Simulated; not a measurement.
# Y_Ga (−1) in a 72-atom cell of GaN (P6_3mc), part 2 of 2

One charge state (−1) of a substitutional impurity in GaN (P6_3mc), run in a cell of 72 host atoms with 1 Ga taken out and 1 Y put in.

Plane-wave PAW DFT, r2SCAN; relaxation and single points of a defect supercell at fixed charge in a uniform background.

So far: The starting structure; Relaxation, r2SCAN.

## (3) Single point on the relaxed structure

Level of this step: plane-wave PAW DFT, r2SCAN; single point of a charged defect supercell on the structure relaxed with r2SCAN; PAW set soft_1.

Defect states can disperse in a cell of this size, so the energy is taken again at a 2×2×2 shifted mesh, on the relaxed structure. This run also reports how far each state near the gap is spread, and the spin density at the nuclei.

The sampling is now a 2×2×2 shifted mesh.

qm1_M1.point/input.yaml reads:

```yaml
crystal:
  checkpoint: "../qm1_M1.relax.run"
  host: checkpoint
total_charge: -1
basis:
  ecutwfc: 500
  xc_grid: 2
hamiltonian:
  xc: r2scan
  pseudopotentials: { kind: paw, paw: { folder: soft_1 } }
kpoints:
  mp_grid: { grid: [2, 2, 2], shift: [0.5, 0.5, 0.5] }
magnetization:
  spin_polarized: true
  initial_magnetization: 1
  spin_locking: { lock_magnetization: hard }
scf:
  occupations: { method: fermi_dirac, width: 0.01 }
  max_iter: 100
output:
  forces: true
  eigenvalues: true
  charged_corrections:
    epsilon: [5.83, 5.83, 6.02]
    static_epsilon: [10.1, 10.1, 11.19]
    defect_position: [0.444444, 0.555556, 0.499553]
  eigenstates: { localisation: true }
  populations: true
  efg: {}
  band_densities: [{ bands: [v1, v1] }, { bands: [c1, c1] }]
  write_density: true
  write_potential: true
  volumetric_format: npy
checkpoint:
  read: "../qm1_M1.relax.run"
  write: "../qm1_M1.point.run"
  compress: false
  write_wavefunctions: false
  write_every: 100000
```

The run is started by

```bash
$ dft run input.yaml --threads 8 --pin off --max-ram 15073MiB --backend cpu --events-out ev --progress --plain --runs-dir out
```

Numbers of over 12 decimals in the logs are rounded to 6 here.

What it wrote:

```text
[...]
crystal.checkpoint: the structure is that of <dir>, a `relax` run, at its step 7: its result, under r2scan at a charge of -1 e; 72 atoms read, 0 with a starting moment; crystal.structure_sha256 for this input is
Y: output.efg is read without spin–orbit coupling, which moves field gradients at and beside such atoms by some per cent and up to a factor of two; PAW files take it under magnetization.noncollinear and magnetization.spin_orbit
[...]
Crystal: 72 atoms, lattice volume = 818.845 Å³
Basis set: ecut = 500 eV, 20899 PW (Γ), exchange–correlation on 144×144×160 points (8 copies of the dense FFT grid, shifted against one another)
Bands: 396, of which v1, the nominal top of the filled ones, is band 324 counted from 1 (323 counted from 0)
Symmetry: 1 space group operations
[...]
k-points: 4 of 8 (time reversal used)
[...]
Stability of the state it starts from, as read at its close in the collinear treatment: not read, because the mixer in use, unlike msr1, does not test its closes by its own steps (another_mixer); its run was given moments
Starting moments: Σ|m| = 1 μB on 72 of 72 sites; this step starts from the density that it was given
[...]
SCF iter  10: F=-150407.134622 eV  HF=-150407.134622 eV  |F-HF|=7.97e-9  |Δ(HF+E_count)|=   1.55e-8  Δρ=1.33e-6 (↑1.28e-6 ↓1.33e-6)  dr2=2.93e-8  dr2_τ=1.84e-10  dr2_m=4.08e-10  M=1.000 μB ∫|m|=1.088 μB  ethr=1.11e-11  ⟨swp⟩=6.0  Hψ=14451  notcnv=0
SCF 1 converged in 10 iterations: F = -150407.134622 eV  dr2 = 2.93e-8
[...]
this state was not tested for a lower state beside it, because the mixer in use, unlike msr1, does not test its closes by its own steps (another_mixer; see scf.mixing.algorithm and scf.lower_state_search)
SCF converged after 10 iterations
Magnetization: 1.0000 μB (324.0000 up, 323.0000 down)
Absolute magnetization: 1.0418 μB (∫|ρ↑−ρ↓|, with the PAW one-centre terms)
[...]
Per-site moments (μB) at R_I (Å): [(0.00210349, 0.800636), (0.00184418, 0.788613), (0.016984, 0.803799), [... 69 left out ...]
Free energy (F): -150407.134622 eV
[...]
Internal energy: -150407.134622 eV  (E = F + TS)
E sigma→0 (E₀):  -150407.134622 eV
Fermi energy:    13.202964 (↑ 13.817241, ↓ 11.232599) eV
[...]
--- Forces (eV/Å), atoms counted from 1 ---
  atom   1  Ga    -0.01393446     0.01128864     0.00114576
  atom   2  Ga     0.02614419     0.02076170     0.00569993
  [... 8 atoms left out ...]
  atom  11  N      0.04988089    -0.06874493     0.04598277
  [... 14 atoms left out ...]
  atom  26  Ga     0.02545469     0.01208100     0.00219812
  [... 7 atoms left out ...]
  atom  34  Y     -0.05474356     0.11713665    -0.08091460
  atom  35  N      0.02875028    -0.03663380    -0.02315429
  atom  36  N     -0.00508071     0.00619810     0.01891877
  [... 3 atoms left out ...]
  atom  40  N     -0.01026293    -0.00357006     0.03264002
  [... 2 atoms left out ...]
  atom  43  N      0.06782853    -0.05045092     0.05602957
  [... 14 atoms left out ...]
  atom  58  Ga    -0.02013522    -0.01263857     0.00758603
  [... 7 atoms left out ...]
  atom  66  Ga    -0.01673399    -0.05969380     0.01183668
  [... 6 atoms left out ...]
  max |Σ_I F_I| component: 4.86e-3 eV/Å
--- PAW observables at the nuclei: V_zz in 10²¹ V/m², potentials from the cell's mean, atoms counted from 1 ---
  [... 2 lines on atoms farther from the defect left out ...]
  atom   2  Ga V_zz =    +2.424083   η = 0.6345   by run symmetry: allowed
            electrostatic potential = -4135.506303 V   contact ρ = 191345.851850 e/Å³   contact ρ_s (e/Å³): all electrons +0.644088, valence +0.634991
  [... 16 lines on atoms farther from the defect left out ...]
  atom  11  N  V_zz =    -5.284885   η = 0.0070   by run symmetry: allowed
[...]
atom  26  Ga V_zz =    +2.339627   η = 0.6553   by run symmetry: allowed
[...]
atom  34  Y  V_zz =    -0.559995   η = 0.7491   by run symmetry: allowed
[...]
atom  35  N  V_zz =    -5.257186   η = 0.0228   by run symmetry: allowed
[...]
atom  36  N  V_zz =    +0.125848   η = 0.9875   by run symmetry: allowed
[...]
atom  40  N  V_zz =    -5.128354   η = 0.0240   by run symmetry: allowed
[...]
atom  43  N  V_zz =    -5.232517   η = 0.0086   by run symmetry: allowed
[...]
atom  58  Ga V_zz =    +2.351679   η = 0.6667   by run symmetry: allowed
[...]
atom  66  Ga V_zz =    +2.430525   η = 0.6200   by run symmetry: allowed
[...]
F Makov-Payne    = n/a  (the rows are of the electrons' constant alone; dft place-levels tells what screens the charge)
[...]
--- Band table (eV; the first three rows and the last of 8) ---
[...]
[... further k-points left out ...]
--- Löwdin populations: 72 sites ---
  site symbol       q [e]    m [muB]
     0     Ga     12.1668     0.0110
     1     Ga     12.1834     0.0108
  [... 8 atoms left out ...]
    10      N      5.8231     0.0120
  [... 14 atoms left out ...]
    25     Ga     12.1826     0.0099
  [... 7 atoms left out ...]
    33      Y     10.0065     0.0187
    34      N      5.8230     0.0115
    35      N      5.8295     0.0202
  [... 3 atoms left out ...]
    39      N      5.8285     0.0133
  [... 2 atoms left out ...]
    42      N      5.8236     0.0121
  [... 14 atoms left out ...]
    57     Ga     12.1820     0.0099
  [... 7 atoms left out ...]
    65     Ga     12.1828     0.0106
  [... 6 atoms left out ...]
  spilling = 0.001792 (of n_electrons = 647.000000)
--- Band densities, each state counted as filled ---
  window                                       electrons  max residual (eV)  cut levels
  bands: [v1, v1]                    1.000000 + 1.000000             1.8e-4           0
  bands: [c1, c1]                    1.000000 + 1.000000             3.0e-4           0
```

Wall time 3.8 min (8 threads of Arm Neoverse V2, shared host); peak memory 9.8 GiB; 29 min of CPU time.

Under r2SCAN at a 2×2×2 shifted mesh the largest force component on this structure is 0.12 eV/Å, so it isn't at rest in these settings.

From eigenstates.tsv, first k-point; energies on the run's zero. The participation number counts the atoms that a state is spread over, of 72; bands count from 0.

| spin | band | energy (eV) | occupation | participation | largest share on | share |
| --- | --- | --- | --- | --- | --- | --- |
| down | 317 | 9.031 | 1.00 | 36.1 | N11 | 0.09 |
| down | 318 | 9.098 | 1.00 | 38.5 | N43 | 0.07 |
| down | 319 | 9.184 | 1.00 | 30.9 | N11 | 0.09 |
| down | 320 | 9.277 | 1.00 | 37.1 | N35 | 0.07 |
| down | 321 | 9.351 | 1.00 | 40.8 | N43 | 0.05 |
| down | 322 | 9.421 | 1.00 | 21.3 | N35 | 0.12 |
| down | 323 | 13.541 | 0.00 | 68.5 | N19 | 0.02 |
| down | 324 | 14.235 | 0.00 | 53.5 | Y34 | 0.06 |
| down | 325 | 14.335 | 0.00 | 59.8 | N36 | 0.03 |
| down | 326 | 14.462 | 0.00 | 59.2 | Y34 | 0.06 |
| down | 327 | 14.558 | 0.00 | 54.4 | Y34 | 0.07 |
| up | 318 | 9.072 | 1.00 | 38.1 | N43 | 0.07 |
| up | 319 | 9.158 | 1.00 | 30.9 | N11 | 0.09 |
| up | 320 | 9.251 | 1.00 | 37.5 | N35 | 0.07 |
| up | 321 | 9.325 | 1.00 | 40.2 | N43 | 0.05 |
| up | 322 | 9.398 | 1.00 | 20.6 | N35 | 0.13 |
| up | 323 | 13.484 | 1.00 | 68.4 | N19 | 0.02 |
| up | 324 | 14.183 | 0.00 | 54.3 | Y34 | 0.05 |
| up | 325 | 14.282 | 0.00 | 59.8 | N36 | 0.03 |
| up | 326 | 14.418 | 0.00 | 58.8 | Y34 | 0.06 |
| up | 327 | 14.513 | 0.00 | 55.5 | Y34 | 0.06 |
| up | 328 | 14.649 | 0.00 | 58.9 | N64 | 0.03 |

Löwdin populations of the atoms near the centre, and their excess over far atoms of the same element, which can also hold differences between inequivalent host sites (the log counts sites from 0):

| atom | distance from the centre (Å) | electrons | excess |
| --- | --- | --- | --- |
| Y34 | 0.02 | 10.007 | - |
| N40 | 2.17 | 5.829 | -0.001 |
| N35 | 2.17 | 5.823 | -0.007 |
| N43 | 2.17 | 5.824 | -0.006 |
| N11 | 2.18 | 5.823 | -0.007 |
| N36 | 3.18 | 5.830 | 0.000 |
| Ga26 | 3.22 | 12.183 | 0.018 |
| Ga58 | 3.22 | 12.182 | 0.017 |

The atoms' spheres hold 0.59 of the 1 μB, none over 0.02 μB.

Isotropic hyperfine couplings from the contact spin densities (Fermi contact term with core polarisation, no dipolar part), the largest:

| atom | isotope | distance from the centre (Å) | contact spin density (e/Å³) | A (MHz) |
| --- | --- | --- | --- | --- |
| Ga18 | 69Ga | 5.51 | 0.879 | 140.1 |
| Ga53 | 69Ga | 5.51 | 0.816 | 130.0 |
| Ga38 | 69Ga | 5.16 | 0.803 | 128.0 |
| Ga29 | 69Ga | 5.51 | 0.780 | 124.4 |
| Ga61 | 69Ga | 5.51 | 0.769 | 122.7 |
| Ga37 | 69Ga | 3.24 | 0.762 | 121.5 |
| Ga45 | 69Ga | 3.24 | 0.745 | 118.7 |
| Ga13 | 69Ga | 3.24 | 0.739 | 117.8 |
| Ga21 | 69Ga | 4.50 | 0.734 | 117.0 |
| Ga17 | 69Ga | 4.51 | 0.734 | 117.0 |

Spin density in the ac plane at fractional y = 0.556, through the centre, with atoms of Ga and N and Y within 0.45 Å of it.

Values in units of 1e-2 e/Å³, 13 rows by 16 columns, each cell a mean:
```
 0.0  0.0  0.0  0.0  0.0  0.0  0.1  0.0  0.1  0.0  0.0  0.0  0.0  0.1  0.0  0.0
 0.0  0.1  0.1  0.0  0.0  0.0  0.0  0.0  0.0  0.0  0.0  0.1  0.1  0.1  0.0  0.0
 0.1  0.0  0.0  0.1  0.2  0.0  0.1  0.1  0.0  0.1  0.2  0.0  0.0  0.0  0.2  0.2
 0.1  1.1  1.1  0.0  0.1  0.0  0.7  1.3  0.2  0.1  0.1  0.3  1.4  0.6  0.1  0.1
 0.1  0.9  0.8  0.0  0.1  0.1  0.1  0.2  0.0  0.1  0.0  0.2  1.0  0.4  0.0  0.1
 0.1  0.0  0.1  0.2  0.2  0.1  0.0  0.0  0.0  0.1  0.1  0.1  0.0  0.1  0.1  0.1
 0.1 -0.3 -0.1  0.1  0.0  0.0  0.0  0.0  0.0  0.0  0.1  0.1 -0.3  0.0  0.0  0.0
 0.0  0.1  0.1  0.0  0.0  0.0  0.0  0.0  0.0  0.0  0.0  0.0  0.1  0.0  0.0  0.0
 0.1  0.0  0.0  0.1  0.1  0.1  0.0  0.0  0.1  0.1  0.1  0.0  0.0  0.1  0.1  0.1
 0.0  0.2  0.2  0.1  0.2  0.1  0.2  0.4  0.1  0.2  0.1  0.1  0.3  0.1  0.1  0.2
 0.1  1.4  1.1  0.0  0.1  0.0  1.0  1.9  0.3  0.0  0.0  0.3  1.6  0.7  0.0  0.0
 0.0  0.1  0.1  0.0  0.1  0.1  0.1  0.2  0.1  0.1  0.1  0.0  0.2  0.1  0.1  0.1
 0.1 -0.1  0.0  0.1  0.1  0.1  0.1 -0.3  0.2  0.1  0.1  0.1 -0.2  0.1  0.1  0.1
```
Columns run along a (9.5 Å), rows up along c (10.4 Å). Atoms in or near the plane, at fractional coordinates: Ga at (0.11, 0.50), N at (0.11, 0.19), Ga at (0.11, 0.00), N at (0.11, 0.69), Y at (0.44, 0.50), N at (0.44, 0.19), Ga at (0.44, 0.00), N at (0.44, 0.71), Ga at (0.78, 0.50), N at (0.78, 0.19), Ga at (0.78, 0.00), N at (0.78, 0.69).

Valence density in the ac plane at fractional y = 0.556, through the centre, with atoms of Ga and N and Y within 0.45 Å of it. It is the smooth field of the valence electrons, not physical close to the nuclei.

Ten steps, logarithmic in the rise over the least value, from '_' (0 e/Å³) to '@' (32 e/Å³), each cell a mean:
```
..--##%%++::........--##%%++::........--##%%++::......
....::::..............::::..............::::::........
______________..________________..________________....
______________________________________________________
____________________........__________________________
....::::::..........::--==--::..........::::::........
..--======::......::--++++==::........--======::......
..--++++==::..____..--==++==::..____..--++++==::..____
..::--==--..________..::--::..______..::--==--..______
__..::::....________..::::..__________..::::::..______
__::==++--..______..--======::________::==++--..______
..==@@@@**::..____::==++++++--..____..--%%@@##::..__..
..==##%%++::......::==++++==--........--##%%**::......
....::::............::--==--............::--::........
______________________....________________________....
______________________________________________________
______________________________________________________
....::::::............::--::............::::::........
..--======::........--==++==::........--======::......
..--++++==::..____..--==++==::..____..--++++==::..____
..::====--..______..::--==--..______..::--==--..______
__..::::....________..::::..__________..::::::..______
__::==++--..________::==++--..________::==++--..______
..==%%@@**::........==%%@@**::........==%%@@##::..____
```
Columns run along a (9.5 Å), rows up along c (10.4 Å). Atoms in or near the plane, at fractional coordinates: Ga at (0.11, 0.50), N at (0.11, 0.19), Ga at (0.11, 0.00), N at (0.11, 0.69), Y at (0.44, 0.50), N at (0.44, 0.19), Ga at (0.44, 0.00), N at (0.44, 0.71), Ga at (0.78, 0.50), N at (0.78, 0.19), Ga at (0.78, 0.00), N at (0.78, 0.69).

Electrostatic potential energy in the ac plane at fractional y = 0.556, through the centre, with atoms of Ga and N and Y within 0.45 Å of it. With pseudopotentials it is smooth inside the atoms' cores, unlike the true potential.

Ten even steps from '0' (-37 eV) to '9' (38 eV), each cell a mean:
```
569975666568975666568975566
655555666655555666655555666
665566666666566666665566666
666666666666666666666666666
666666555666666555666666555
565566555553346555565566555
541025555530015555541025555
640015666641025666630015666
653246666665456666653246666
655556666654445666665556666
557755666520014566556765666
579985566400002566569995566
569975666410002566558985566
655555666532124666655555666
665566666655556666666566666
666666666666666666666666666
666666655666666655666666555
565566555665456555565566555
541035555641025555541025555
630015666640015666640015666
653246666654346666653246666
655556666655556666655556666
557755666557765666556765666
569985566569985566569985566
```
Columns run along a (9.5 Å; values clipped at the 3rd and 97th percentile), rows up along c (10.4 Å). Atoms in or near the plane, at fractional coordinates: Ga at (0.11, 0.50), N at (0.11, 0.19), Ga at (0.11, 0.00), N at (0.11, 0.69), Y at (0.44, 0.50), N at (0.44, 0.19), Ga at (0.44, 0.00), N at (0.44, 0.71), Ga at (0.78, 0.50), N at (0.78, 0.19), Ga at (0.78, 0.00), N at (0.78, 0.69).

From the caveats of place-levels on the r2SCAN run of this state at a 2×2×2 shifted mesh, each cut to its opening words:

- charge −1 (1 μB): it parts from the run at its places by a charge that spreads by about 3.3 Å along one vector (1.4 Å or more is wide), by its potential at epsilon [5.83, 5.83, [...]
- charge −1 (1 μB): a band-filling correction moves a carrier to the host's band edge, which changes its energy by -1.294 eV
- charge −1 (1 μB): its displacements don't fall off away from the defect: farther atoms stand 0.013 Å off the host's places
- charge −1 (1 μB): its moments are held at its close (magnetization.spin_locking), by a field of 0.282 eV a Bohr magneton, and its energy and levels are of the state that this [...]
- charge −1 (1 μB): flagged: stability check not made

## (4) What came out

| Property | Result |
| --- | --- |
| charge | −1 |
| total moment | 1.00 μB, locked in the input |
| energy gained in the first finished relaxation of this state as set up | 4.20 eV, from the randomly displaced start |
| largest displacement from the ideal sites | 0.23 Å |
| neighbours of Y34 | N 2.16, N 2.16, N 2.17, N 2.19, N 3.15, Ga 3.21, Ga 3.22, Ga 3.22, Ga 3.22, Ga 3.22, Ga 3.22, Ga 3.22, Ga 3.23, Ga 3.23 Å |
| move of Y34 off its site | 0.02 Å |
| states at the filling edge | highest filled above lowest empty |

In words: At charge −1 the cell relaxes by 4.20 eV from its start (a figure that depends in part on that start) in its first finished relaxation; after the last one (r2SCAN) atoms stand up to 0.23 Å from the ideal sites. place-levels (r2SCAN) holds charge −1 at 1 μB, and puts (0/−1) at 2.37 eV (with band filling) above the valence top, with a gap of 2.35 eV. The energy fell by 4.198 eV from the randomly displaced start; against the sites as typed, N35 ends farthest off, by 0.23 Å, once the mean shift is taken out. Against a neutral run at the same places, place-levels reads the difference in charge as wide (3.30 Å where it is widest against the cell, wide from 1.43 Å); the carrier so read can be that of either run. Under r2SCAN at a 2×2×2 shifted mesh, the highest filled level lies above the lowest empty one, over k-points or spin channels, under a smearing of 0.01 eV. Under r2SCAN at a 2×2×2 shifted mesh, the place-levels run that reads this state adds a band-filling term of -1.29 eV, which it does where it finds carriers beyond a band edge of the host. Under r2SCAN the spin or a carrier reads as spread out; as far as it is, those hyperfine couplings shrink as the cell grows and aren't those of a centre alone. Keep in mind: r2SCAN makes the gap too small and tends to spread out bound carriers; force components of up to 0.12 eV/Å remain in a run at the final settings.

[Logs are printed without paths, hosts, clocks, repeated set-up lines and the standing remarks that a program may print on its own settings, such as how far it seeks lower states.]

[Hosts, paths, dates, database ids (printed as entryN), source tags and the programs' standing remarks are cut or masked in the printed files.]

[A defect's name tells the site on which it was built; relaxed atoms can leave that site.]

[For some hosts the program warned that the k-mesh of the response run may be too coarse for force constants and the static dielectric constant; such warnings are not shown here.]
